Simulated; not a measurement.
# ZnO (P6_3mc): Bi_Zn, q = 0

How does the lattice of ZnO (P6_3mc) respond to Bi_Zn at charge 0, and which states lie at the filling edge? The model is a cell of 72 host atoms with 1 Zn taken out and 1 Bi put in.

Method: plane-wave PAW DFT, r2SCAN; relaxation and single points of a defect supercell.

### 1. The starting structure

The cell holds 72 atoms: 35 Zn, 36 O and 1 Bi. Its edges and angles: a = 9.705 Å, b = 9.705 Å, c = 10.424 Å, α = 90.0°, β = 90.0°, γ = 120.0°. It derives from ZnO (space group P6_3mc). Nearest the centre at fractional (0.444, 0.556, 0.500): Bi38 at 0.00 Å, O11 at 1.97 Å, O43 at 1.97 Å, O35 at 1.97 Å, O40 at 1.98 Å, Zn9 at 3.21 Å, Zn41 at 3.21 Å, Zn13 at 3.21 Å.

As a file:

```xyz
72
Lattice="9.7047 0.0000 0.0000 -4.8523 8.4045 0.0000 0.0000 0.0000 10.4244" Properties=species:S:1:pos:R:3 pbc="T T T"
Zn    1.6174    0.9338    2.6083
Zn    0.0000    1.8677    0.0022
O     1.6174    0.9338    4.5862
O     0.0000    1.8677    1.9801
Zn    1.6174    0.9338    7.8205
Zn    0.0000    1.8677    5.2144
O     1.6174    0.9338    9.7984
O     0.0000    1.8677    7.1923
Zn    0.0000    3.7353    2.6083
Zn   -1.6174    4.6692    0.0022
O     0.0000    3.7353    4.5862
O    -1.6174    4.6692    1.9801
Zn    0.0000    3.7353    7.8205
Zn   -1.6174    4.6692    5.2144
O     0.0000    3.7353    9.7984
O    -1.6174    4.6692    7.1923
Zn   -1.6174    6.5368    2.6083
Zn   -3.2349    7.4707    0.0022
O    -1.6174    6.5368    4.5862
O    -3.2349    7.4707    1.9801
Zn   -1.6174    6.5368    7.8205
Zn   -3.2349    7.4707    5.2144
O    -1.6174    6.5368    9.7984
O    -3.2349    7.4707    7.1923
Zn    4.8523    0.9338    2.6083
Zn    3.2349    1.8677    0.0022
O     4.8523    0.9338    4.5862
O     3.2349    1.8677    1.9801
Zn    4.8523    0.9338    7.8205
Zn    3.2349    1.8677    5.2144
O     4.8523    0.9338    9.7984
O     3.2349    1.8677    7.1923
Zn    3.2349    3.7353    2.6083
Zn    1.6174    4.6692    0.0022
O     3.2349    3.7353    4.5862
O     1.6174    4.6692    1.9801
Zn    3.2349    3.7353    7.8205
Bi    1.6174    4.6692    5.2144
O     3.2349    3.7353    9.7984
O     1.6174    4.6692    7.1923
Zn    1.6174    6.5368    2.6083
Zn    0.0000    7.4707    0.0022
O     1.6174    6.5368    4.5862
O     0.0000    7.4707    1.9801
Zn    1.6174    6.5368    7.8205
Zn    0.0000    7.4707    5.2144
O     1.6174    6.5368    9.7984
O     0.0000    7.4707    7.1923
Zn    8.0872    0.9338    2.6083
Zn    6.4698    1.8677    0.0022
O     8.0872    0.9338    4.5862
O     6.4698    1.8677    1.9801
Zn    8.0872    0.9338    7.8205
Zn    6.4698    1.8677    5.2144
O     8.0872    0.9338    9.7984
O     6.4698    1.8677    7.1923
Zn    6.4698    3.7353    2.6083
Zn    4.8523    4.6692    0.0022
O     6.4698    3.7353    4.5862
O     4.8523    4.6692    1.9801
Zn    6.4698    3.7353    7.8205
Zn    4.8523    4.6692    5.2144
O     6.4698    3.7353    9.7984
O     4.8523    4.6692    7.1923
Zn    4.8523    6.5368    2.6083
Zn    3.2349    7.4707    0.0022
O     4.8523    6.5368    4.5862
O     3.2349    7.4707    1.9801
Zn    4.8523    6.5368    7.8205
Zn    3.2349    7.4707    5.2144
O     4.8523    6.5368    9.7984
O     3.2349    7.4707    7.1923
```

Screening for the image-charge correction: ε∞ = (5.30, 5.30, 5.34), ε0 = (10.07, 10.07, 10.93), from a response run on this crystal (DFPT, PBEsol) at that run's own cell.

The cell's shortest repeat is 9.7 Å.

The run is spin-polarised, with the moment locked to 1 μB.

### 2. Relaxing the atoms, r2SCAN

Random displacements of about 0.05 Å break the site symmetry at the start, so that the relaxation can reach a distorted minimum if there is one. Forces are taken at one point at (¼, ¼, ¼). The electron count is odd, so at least one spin is unpaired; this run locks the moment at 1 μB.

The input, q0_M1.relax/input.yaml:

```yaml
crystal:
  lattice:
    - [3.23489549, 0.0, 0.0]
    - [-1.61744775, 2.80150168, 0.0]
    - [0.0, 0.0, 5.2122085]
  atoms:
    - { symbol: Zn, position: [0.66666667, 0.33333333, 0.50041752] }
    - { symbol: Zn, position: [0.33333333, 0.66666667, 0.00041752] }
    - { symbol: O, position: [0.66666667, 0.33333333, 0.87989248] }
    - { symbol: O, position: [0.33333333, 0.66666667, 0.37989248] }
  supercell: [3, 3, 2]
  defects: [{ substitution: { at: 37, symbol: Bi } }]
basis:
  ecutwfc: 500
  xc_grid: 2
hamiltonian:
  xc: r2scan
  pseudopotentials: { kind: paw, paw: { folder: soft_1 } }
kpoints:
  mp_grid: { grid: [1, 1, 1], shift: [0.25, 0.25, 0.25] }
magnetization:
  spin_polarized: true
  initial_magnetization: 1
  spin_locking: { lock_magnetization: hard }
scf:
  occupations: { method: fixed }
  max_iter: 60
output:
  forces: true
  charged_corrections: { epsilon: [5.3, 5.3, 5.34], static_epsilon: [10.07, 10.07, 10.93] }
relax:
  f_tol: 0.02
  max_steps: 80
  random_displacement: { amplitude: 0.05, seed: 559 }
checkpoint:
  write: "../q0_M1.relax.run"
  compress: false
  write_wavefunctions: true
  write_every: 100000
```

The run is started by

```bash
> dft run input.yaml --threads 4 --pin off --max-ram 15073MiB --backend cpu --events-out ev --progress --plain --runs-dir out
```

Numbers of over 12 decimals in the logs are rounded to 6 here.

Output:

```text
[... repeated set-up lines and file paths are left out, and long positions are rounded to six places ...]
Warning: This run holds its total moment fixed (magnetization.spin_locking.lock_magnetization: hard) and mixes its density by anderson or broyden (scf.mixing.algorithm, typed or taken by auto). [...]
Engine: dft, aarch64-unknown-linux-gnu
Pseudopotentials: kind: paw
Pseudopotential: Zn, paw, valence charge 12, recommended cutoff 500 eV (meta_gga), soft_1/Zn.paw
Pseudopotential: O, paw, valence charge 6, recommended cutoff 500 eV (meta_gga), soft_1/O.paw
Pseudopotential: Bi, paw, valence charge 15, recommended cutoff 500 eV (meta_gga), soft_1/Bi.paw
Functional definition: r2SCAN
  parameter k0 = 0.174
  parameter k1 = 0.065
  parameter a1 = 4.9479
  exchange = r2scan_x(k0 = k0, k1 = k1, a1 = a1)
  correlation = r2scan_c
Crystal: 72 atoms, lattice volume = 850.248 Å³
Basis set: ecut = 500 eV, 21561 PW (Γ), exchange–correlation on 144×144×160 points (8 copies of the dense FFT grid, shifted against one another)
Bands: 398, of which v1, the nominal top of the filled ones, is band 326 counted from 1 (325 counted from 0)
Symmetry: 1 space group operations
k-points: 1
Non-local potential: Zn, projectors of the file, l = 0: 2, l = 1: 2, l = 2: 3, l = 3: 1
Non-local potential: O, projectors of the file, l = 0: 2, l = 1: 2, l = 2: 1
Non-local potential: Bi, projectors of the file, l = 0: 2, l = 1: 2, l = 2: 2, l = 3: 1
PAW form: soft (Blöchl's): semilocal exchange-correlation on the pseudo side does not see the compensation charge
PAW frozen core: Zn, regenerated for the run's functional (the file was generated under x = pbe(κ = 0.804, μ = 0.219515), c = pbe(β = 0.066725))
PAW frozen core: O, regenerated for the run's functional (the file was generated under x = pbe(κ = 0.804, μ = 0.219515), c = pbe(β = 0.066725))
PAW frozen core: Bi, regenerated for the run's functional (the file was generated under x = pbe(κ = 0.804, μ = 0.219515), c = pbe(β = 0.066725))
PAW one-centre angular grid: Zn, 590 points (default); XC on 160 Gauss nodes
PAW one-centre angular grid: O, 302 points (default); XC on 160 Gauss nodes
PAW one-centre angular grid: Bi, 590 points (default); XC on 160 Gauss nodes
Initial density: superposition of atomic densities (chi_scale 0.1, normalization cell, long waves kept (reshape's long-wave potential 0.10 eV rms))
Starting moments: Σ|m| = 1 μB on 72 of 72 sites
Initial wavefunctions: pseudopotential atomic-orbital guess
Functional: x = r2scan, c = r2scan; τ floored in thin density (d = 2e-4 eV/Å³)
SCF iter   1: F=—  HF=-149316.515094 eV  |F-HF|=—  |Δ(HF+E_count)|=         —  Δρ=6.23e-2 (↑5.98e-2 ↓6.23e-2)  dr2=6.92e1  dr2_τ=4.32e-1  dr2_m=1.69e-2  M=1.000 μB ∫|m|=1.003 μB  β_m=1.20  ethr=3.10e-3  ⟨swp⟩=5.0  Hψ=2904  notcnv=0  defer=140
preconditioner: auto → Resta (q_TF=auto, 2.610 Å⁻¹)  ε∞=5.6  [insulator: Δε(μ)=0.637 eV  Ē_g=15.161 eV  n_scr=242 (ndim 8)  ℏωp=32.5 eV  f_vac=0.000  ε∞_Penn≈5.6]
spin=Collinear: Resta preconditioning applied to the charge; magnetization (m = ρ↑ − ρ↓) channel mixes plain (no charge-response kernel on spin).
SCF iter   2: F=—  HF=-149301.595577 eV  |F-HF|=—  |Δ(HF+E_count)|=    1.49e1  Δρ=3.25e-2 (↑3.25e-2 ↓3.23e-2)  dr2=2.27e1  dr2_τ=8.51e-2  dr2_m=4.98e-4  M=1.000 μB ∫|m|=1.042 μB  β_m=1.20  ethr=3.10e-3  ⟨swp⟩=2.0  Hψ=1444  notcnv=0  defer=138  κ⁻¹=1.0e0(r=1)
SCF iter   3: F=—  HF=-149298.826232 eV  |F-HF|=—  |Δ(HF+E_count)|=    2.77e0  Δρ=8.64e-3 (↑8.57e-3 ↓8.64e-3)  dr2=2.62e0  dr2_τ=1.51e-2  dr2_m=9.57e-4  M=1.000 μB ∫|m|=1.060 μB  β_m=1.20  ethr=3.10e-3  ⟨swp⟩=2.0  Hψ=1230  notcnv=0  defer=139  κ⁻¹=1.6e-2(r=2)
SCF iter   4: F=—  HF=-149298.354996 eV  |F-HF|=—  |Δ(HF+E_count)|=   4.71e-1  Δρ=4.43e-3 (↑4.25e-3 ↓4.43e-3)  dr2=4.74e-1  dr2_τ=6.17e-3  dr2_m=1.18e-3  M=1.000 μB ∫|m|=1.059 μB  β_m=1.20  ethr=4.03e-4  ⟨swp⟩=2.0  Hψ=1442  notcnv=0  defer=140  κ⁻¹=8.0e-3(r=3)
SCF iter   5: F=—  HF=-149298.702932 eV  |F-HF|=—  |Δ(HF+E_count)|=   3.48e-1  Δρ=3.71e-3 (↑3.71e-3 ↓3.60e-3)  dr2=1.92e-1  dr2_τ=1.48e-3  dr2_m=7.30e-5  M=1.000 μB ∫|m|=1.061 μB  β_m=1.20  ethr=7.28e-5  ⟨swp⟩=3.0  Hψ=1239  notcnv=0  defer=141  κ⁻¹=7.2e-4(r=4)
SCF iter   6: F=—  HF=-149298.775279 eV  |F-HF|=—  |Δ(HF+E_count)|=   7.23e-2  Δρ=9.43e-4 (↑6.79e-4 ↓9.43e-4)  dr2=1.77e-2  dr2_τ=1.74e-4  dr2_m=3.61e-4  M=1.000 μB ∫|m|=1.062 μB  β_m=1.20  ethr=2.95e-5  ⟨swp⟩=3.0  Hψ=1515  notcnv=0  defer=141  κ⁻¹=1.7e-4(r=5)
SCF iter   7: F=—  HF=-149298.766494 eV  |F-HF|=—  |Δ(HF+E_count)|=   8.78e-3  Δρ=5.51e-4 (↑5.51e-4 ↓5.26e-4)  dr2=6.04e-3  dr2_τ=5.06e-5  dr2_m=1.13e-5  M=1.000 μB ∫|m|=1.061 μB  β_m=1.20  ethr=2.71e-6  ⟨swp⟩=3.0  Hψ=1316  notcnv=0  defer=141  κ⁻¹=3.2e-5(r=6)
SCF iter   8: F=—  HF=-149298.767363 eV  |F-HF|=—  |Δ(HF+E_count)|=   8.68e-4  Δρ=3.53e-4 (↑3.53e-4 ↓3.24e-4)  dr2=1.13e-3  dr2_τ=1.19e-5  dr2_m=5.46e-6  M=1.000 μB ∫|m|=1.060 μB  β_m=1.20  ethr=9.28e-7  ⟨swp⟩=2.0  Hψ=1234  notcnv=0  defer=141  κ⁻¹=9.8e-6(r=7)
SCF iter   9: F=—  HF=-149298.775059 eV  |F-HF|=—  |Δ(HF+E_count)|=   7.70e-3  Δρ=3.66e-4 (↑3.63e-4 ↓3.66e-4)  dr2=2.00e-3  dr2_τ=6.13e-6  dr2_m=1.92e-7  M=1.000 μB ∫|m|=1.060 μB  β_m=1.20  ethr=1.73e-7  ⟨swp⟩=2.0  Hψ=1316  notcnv=0  defer=141  κ⁻¹=2.2e-6(r=8)
SCF iter  10: F=—  HF=-149298.774610 eV  |F-HF|=—  |Δ(HF+E_count)|=   4.48e-4  Δρ=1.46e-4 (↑1.46e-4 ↓1.45e-4)  dr2=4.23e-4  dr2_τ=1.19e-6  dr2_m=3.06e-8  M=1.000 μB ∫|m|=1.060 μB  β_m=1.20  ethr=1.73e-7  ⟨swp⟩=2.5  Hψ=1301  notcnv=0  defer=141  κ⁻¹=2.8e-7(r=8)
SCF iter  11: F=—  HF=-149298.774274 eV  |F-HF|=—  |Δ(HF+E_count)|=   3.36e-4  Δρ=7.22e-5 (↑7.22e-5 ↓6.93e-5)  dr2=1.09e-4  dr2_τ=3.54e-7  dr2_m=1.92e-7  M=1.000 μB ∫|m|=1.060 μB  β_m=1.20  ethr=6.50e-8  ⟨swp⟩=2.0  Hψ=1231  notcnv=0  defer=141  κ⁻¹=2.1e-6(r=8)
SCF iter  12: F=—  HF=-149298.774157 eV  |F-HF|=—  |Δ(HF+E_count)|=   1.17e-4  Δρ=1.46e-5 (↑1.46e-5 ↓1.30e-5)  dr2=2.75e-6  dr2_τ=3.16e-8  dr2_m=4.57e-8  M=1.000 μB ∫|m|=1.060 μB  β_m=1.20  ethr=1.67e-8  ⟨swp⟩=2.0  Hψ=1231  notcnv=0  defer=141  κ⁻¹=3.2e-6(r=8)
SCF iter  13: F=-149298.774160 eV  HF=-149298.774159 eV  |F-HF|=7.98e-7  |Δ(HF+E_count)|=   1.91e-6  Δρ=6.85e-6 (↑6.41e-6 ↓6.85e-6)  dr2=6.52e-7  dr2_τ=1.46e-8  dr2_m=1.04e-8  M=1.000 μB ∫|m|=1.060 μB  ethr=4.23e-10  ⟨swp⟩=3.0  Hψ=2024  notcnv=0
SCF 1 converged in 13 iterations: F = -149298.774160 eV  dr2 = 6.52e-7
  greatest PAW one-centre occupation: 0.989 electrons in one spin orbital (limit 2), on the Bi atom at site 37 (counted from 0), in its partial waves of l = 2
[...]
relax step   6: F+E_penalty+E_count = -149302.16096417 eV  Δ(F+E_penalty+E_count) = -4.597e-4 eV  max|allowed force component| = 2.355e-2 eV/Å  Δτ_max = 0.0028 Å  (8 SCF iters, accepted)
SCF iter   1: F=—  HF=-149302.159983 eV  |F-HF|=—  |Δ(HF+E_count)|=         —  Δρ=1.39e-4 (↑1.32e-4 ↓1.39e-4)  dr2=3.00e-4  dr2_τ=3.89e-4  dr2_m=6.19e-7  M=1.000 μB ∫|m|=1.057 μB  β_m=1.20  ethr=4.67e-7  ⟨swp⟩=4.0  Hψ=1805  notcnv=0  defer=141
SCF iter   2: F=—  HF=-149302.160398 eV  |F-HF|=—  |Δ(HF+E_count)|=   4.15e-4  Δρ=9.42e-5 (↑9.42e-5 ↓9.29e-5)  dr2=1.23e-4  dr2_τ=7.21e-7  dr2_m=1.70e-8  M=1.000 μB ∫|m|=1.057 μB  β_m=1.20  ethr=4.61e-8  ⟨swp⟩=2.0  Hψ=1521  notcnv=0  defer=141  κ⁻¹=1.0e0(r=1)
SCF iter   3: F=—  HF=-149302.160382 eV  |F-HF|=—  |Δ(HF+E_count)|=   1.60e-5  Δρ=5.72e-5 (↑5.61e-5 ↓5.72e-5)  dr2=4.54e-5  dr2_τ=3.11e-7  dr2_m=8.31e-9  M=1.000 μB ∫|m|=1.057 μB  β_m=1.20  ethr=1.88e-8  ⟨swp⟩=1.5  Hψ=666  notcnv=0  defer=131  κ⁻¹=4.2e-2(r=2)
SCF iter   4: F=—  HF=-149302.161089 eV  |F-HF|=—  |Δ(HF+E_count)|=   7.07e-4  Δρ=7.46e-6 (↑7.46e-6 ↓7.38e-6)  dr2=1.42e-6  dr2_τ=1.83e-8  dr2_m=5.43e-9  M=1.000 μB ∫|m|=1.057 μB  β_m=1.20  ethr=6.97e-9  ⟨swp⟩=2.0  Hψ=1234  notcnv=0  defer=131  κ⁻¹=1.7e-3(r=3)
SCF iter   5: F=—  HF=-149302.161090 eV  |F-HF|=—  |Δ(HF+E_count)|=   5.70e-7  Δρ=4.55e-6 (↑4.55e-6 ↓4.50e-6)  dr2=6.68e-7  dr2_τ=6.11e-9  dr2_m=1.06e-9  M=1.000 μB ∫|m|=1.057 μB  β_m=1.20  ethr=2.18e-10  ⟨swp⟩=2.0  Hψ=1306  notcnv=0  defer=131  κ⁻¹=4.4e-4(r=4)
SCF iter   6: F=—  HF=-149302.161090 eV  |F-HF|=—  |Δ(HF+E_count)|=   2.97e-7  Δρ=2.65e-6 (↑2.51e-6 ↓2.65e-6)  dr2=2.69e-7  dr2_τ=1.65e-9  dr2_m=7.98e-10  M=1.000 μB ∫|m|=1.057 μB  β_m=1.20  ethr=1.03e-10  ⟨swp⟩=2.0  Hψ=1233  notcnv=0  defer=131  κ⁻¹=8.6e-5(r=5)
SCF iter   7: F=—  HF=-149302.161090 eV  |F-HF|=—  |Δ(HF+E_count)|=   4.87e-8  Δρ=7.96e-7 (↑7.52e-7 ↓7.96e-7)  dr2=1.52e-8  dr2_τ=2.11e-10  dr2_m=8.09e-10  M=1.000 μB ∫|m|=1.057 μB  β_m=1.20  ethr=1.54e-11  ⟨swp⟩=2.0  Hψ=2688  notcnv=0  κ⁻¹=2.4e-5(r=6)
SCF iter   8: F=-149302.161090 eV  HF=-149302.161090 eV  |F-HF|=1.43e-8  |Δ(HF+E_count)|=   2.04e-9  Δρ=6.12e-7 (↑6.12e-7 ↓5.96e-7)  dr2=5.08e-9  dr2_τ=6.02e-11  dr2_m=9.90e-12  M=1.000 μB ∫|m|=1.057 μB  ethr=2.33e-12  ⟨swp⟩=2.5  Hψ=1456  notcnv=0
SCF 7 converged in 8 iterations: F = -149302.161090 eV  dr2 = 5.08e-9
relax step   7: F+E_penalty+E_count = -149302.16108988 eV  Δ(F+E_penalty+E_count) = -1.257e-4 eV  max|allowed force component| = 1.919e-3 eV/Å  Δτ_max = 0.0029 Å  (8 SCF iters, accepted)
NSCF: frozen V_eff on 1 k-points
the band table was solved once a step of the walk had ended and its energy, with any forces and stress, was formed, with the checks that follow a solve (3116 applications of the Hamiltonian). They found nothing against the state; [...]
iter 1 solved again at ethr=1.00e-12 eV; its pass at ethr=3.10e-3 eV (dr2=5.12e-9 eV) is discarded
SCF iter   1: F=—  HF=-149302.161090 eV  |F-HF|=—  |Δ(HF+E_count)|=         —  Δρ=6.10e-7 (↑6.10e-7 ↓5.95e-7)  dr2=5.04e-9  dr2_τ=5.87e-11  dr2_m=9.84e-12  M=1.000 μB ∫|m|=1.057 μB  β_m=1.20  ethr=1.00e-12  ⟨swp⟩=2.0  Hψ=2851  notcnv=0
SCF iter   2: F=-149302.161090 eV  HF=-149302.161090 eV  |F-HF|=7.51e-9  |Δ(HF+E_count)|=   7.68e-9  Δρ=4.47e-7 (↑4.43e-7 ↓4.47e-7)  dr2=2.90e-9  dr2_τ=3.14e-11  dr2_m=4.47e-13  M=1.000 μB ∫|m|=1.057 μB  ethr=1.00e-12  ⟨swp⟩=2.0  Hψ=1455  notcnv=0
SCF 8 converged in 2 iterations: F = -149302.161090 eV  dr2 = 2.90e-9
NSCF: frozen V_eff on 1 k-points
the band table was solved once a step of the walk had ended and its energy, with any forces and stress, was formed, with the checks that follow a solve (2232 applications of the Hamiltonian). They found nothing against the state; [...]
SCF converged after 2 iterations
Stability not checked: this state was not tested for a lower state beside it, because the mixer in use, unlike msr1, does not test its closes by its own steps (another_mixer; see scf.mixing.algorithm and scf.lower_state_search)
Magnetization: 1.0000 μB (326.0000 up, 325.0000 down)
Absolute magnetization: 1.0712 μB (∫|ρ↑−ρ↓|, with the PAW one-centre terms)
Spin contamination: 0.0004 ħ² per cell (⟨S²⟩ above its minimum at these occupations)
Per-site moments (μB) at R_I (Å): [(0.00194636, 0.808978), (0.00177628, 0.808606), (0.00872056, 0.807639), [... 69 left out ...]
Free energy (F): -149302.161090 eV
Harris-Foulkes:  -149302.161090 eV  (|F-HF|=7.51e-9)
Internal energy: -149302.161090 eV  (E = F + TS)
E sigma→0 (E₀):  -149302.161090 eV
Fermi energy:    9.836178 (↑ 9.836178, ↓ 7.304003) eV
--- Per-component energies (eV) ---
  E_band       = 883.473501
  E_kinetic    = 11464.530201
  E_local      = -79011.652396  (includes V_loc(G=0)·N_el)
  E_nonlocal   = 31389.116419
  E_hartree    = 29810.281126
  E_xc         = -5125.250085
  E_vxc        = -5588.965058  (∫ρ·V_xc dr)
  E_paw        = -83770.313160  (= ΣΔE_a)
  E_vpaw       = -17320.229818  (= ΣTr[D̂ρ^β])
  E_aug_tail   = 0.011636  (compensation charges beyond the density's cutoff)
  E_vtau       = 330.100414  (kinetic-family band-sum trace: ∫τ·v_τ [+ j·A + Jᵃ·Aᵃ] dr)
  E_ewald      = -54052.218721
  E_core_change = -6.666109  (= ΣΔE_core)
  E_smearing   = -0.000000  (= −TS)
  E_closure    = 0.000000  (closes the sum)
  Σ components = -149302.161090   (vs F -149302.161090, Δ=0.00e0)
--- Forces (eV/Å), atoms counted from 1 ---
  atom   1  Zn     0.00020495    -0.00026013    -0.00002361
  atom   2  Zn    -0.00099964     0.00042549     0.00080227
  [... 6 atoms left out ...]
  atom   9  Zn    -0.00077181     0.00031919     0.00095904
  [... 1 atom left out ...]
  atom  11  O     -0.00170468    -0.00044651    -0.00075981
  [... 1 atom left out ...]
  atom  13  Zn    -0.00108859    -0.00107049     0.00089028
  [... 19 atoms left out ...]
  atom  33  Zn     0.00018288     0.00064887     0.00138033
  [... 1 atom left out ...]
  atom  35  O      0.00026586     0.00080074    -0.00003936
  [... 2 atoms left out ...]
  atom  38  Bi     0.00135526    -0.00107211     0.00115648
  [... 1 atom left out ...]
  atom  40  O      0.00191767     0.00034501     0.00128907
  atom  41  Zn    -0.00026925    -0.00057567     0.00063291
  [... 1 atom left out ...]
  atom  43  O      0.00050805    -0.00040380     0.00055808
  [... 1 atom left out ...]
  atom  45  Zn    -0.00136161     0.00058060     0.00046438
  [... 27 atoms left out ...]
  max |Σ_I F_I| component: 2.51e-2 eV/Å
--- Band table (eV) ---
  k-point 0 ↑: bands = ["-15.9042", "-15.8927", "-15.8396", "-15.7358", [... 390 left out ...] "17.9499", "18.0088", "18.0760", "18.1241"]
  k-point 0 ↓: bands = ["-15.8934", "-15.8820", "-15.8320", "-15.7278", [... 390 left out ...] "17.9832", "18.0415", "18.1111", "18.1538"]
--- Relaxed structure (7 steps of the walk, 6 accepted, 0 SCFs on fresh bases) ---
  F+E_penalty+E_count = -149302.16108988 eV   max|allowed force component| = 1.919e-3 eV/Å
  atoms:
    - { symbol: Zn, position: [0.221768, 0.109425, 0.250024] }
    - { symbol: Zn, position: [0.108480, 0.217003, 0.000280] }
    [... 6 atoms left out ...]
    - { symbol: Zn, position: [0.217336, 0.441592, 0.238925] }
    [... 1 atom left out ...]
    - { symbol: O, position: [0.205485, 0.437879, 0.430919] }
    [... 1 atom left out ...]
    - { symbol: Zn, position: [0.211740, 0.439152, 0.762719] }
    [... 19 atoms left out ...]
    - { symbol: Zn, position: [0.559264, 0.440112, 0.236423] }
    [... 1 atom left out ...]
    - { symbol: O, position: [0.570039, 0.430129, 0.427138] }
    [... 2 atoms left out ...]
    - { symbol: Bi, position: [0.449582, 0.552540, 0.507713] }
    [... 1 atom left out ...]
    - { symbol: O, position: [0.442693, 0.554754, 0.725537] }
    - { symbol: Zn, position: [0.558099, 0.782540, 0.237314] }
    [... 1 atom left out ...]
    - { symbol: O, position: [0.562947, 0.795470, 0.429053] }
    [... 1 atom left out ...]
    - { symbol: Zn, position: [0.559567, 0.786169, 0.762530] }
    [... 27 atoms left out ...]
```

It took 11 min on 4 threads of Arm Neoverse V1, shared host; peak memory 5.1 GiB.

Relaxation path:

```csv
step,energy less that of the first step (eV),largest force component (eV/Å)
1,0.0000,4.8810
2,-2.7375,1.1195
3,-3.3702,0.2938
4,-3.3692,0.6483
5,-3.3863,0.0288
6,-3.3868,0.0236
7,-3.3869,0.0019
```

Relaxation step 4 was tried and not accepted.

The atoms that moved most (Å, from the sites as typed, ahead of the random displacement, the mean shift of all atoms taken out):

```csv
atom,dx,dy,dz,length
O40,-0.017,-0.002,0.373,0.373
O35,0.206,-0.116,-0.132,0.271
O43,-0.018,0.153,-0.112,0.191
O11,-0.134,-0.051,-0.092,0.171
Zn13,-0.080,-0.040,0.132,0.159
Zn33,0.053,-0.032,-0.142,0.155
Zn37,0.061,-0.037,0.134,0.152
Zn45,-0.005,0.075,0.130,0.150
```

The largest force component ends at 0.0019 eV/Å, within the tolerance of 0.02 eV/Å. The energy fell by 3.39 eV, counted from the randomly displaced start.

Neighbours of Bi38 at the end:

```csv
atom,distance (Å)
O43,2.202
O11,2.203
O35,2.207
O40,2.272
Zn37,3.255
Zn62,3.257
Zn30,3.267
O36,3.269
Zn70,3.275
Zn6,3.295
Zn45,3.304
Zn13,3.326
```

(Continued in part 2 of 2.)

[Logs are printed without paths, hosts, clocks, repeated set-up lines and the standing remarks that a program may print on its own settings, such as how far it seeks lower states.]

[Hosts, paths, dates, database ids (printed as entryN), source tags and the programs' standing remarks are cut or masked in the printed files.]

[A defect's name tells the site on which it was built; relaxed atoms can leave that site.]

[For some hosts the program warned that the k-mesh of the response run may be too coarse for force constants and the static dielectric constant; such warnings are not shown here.]
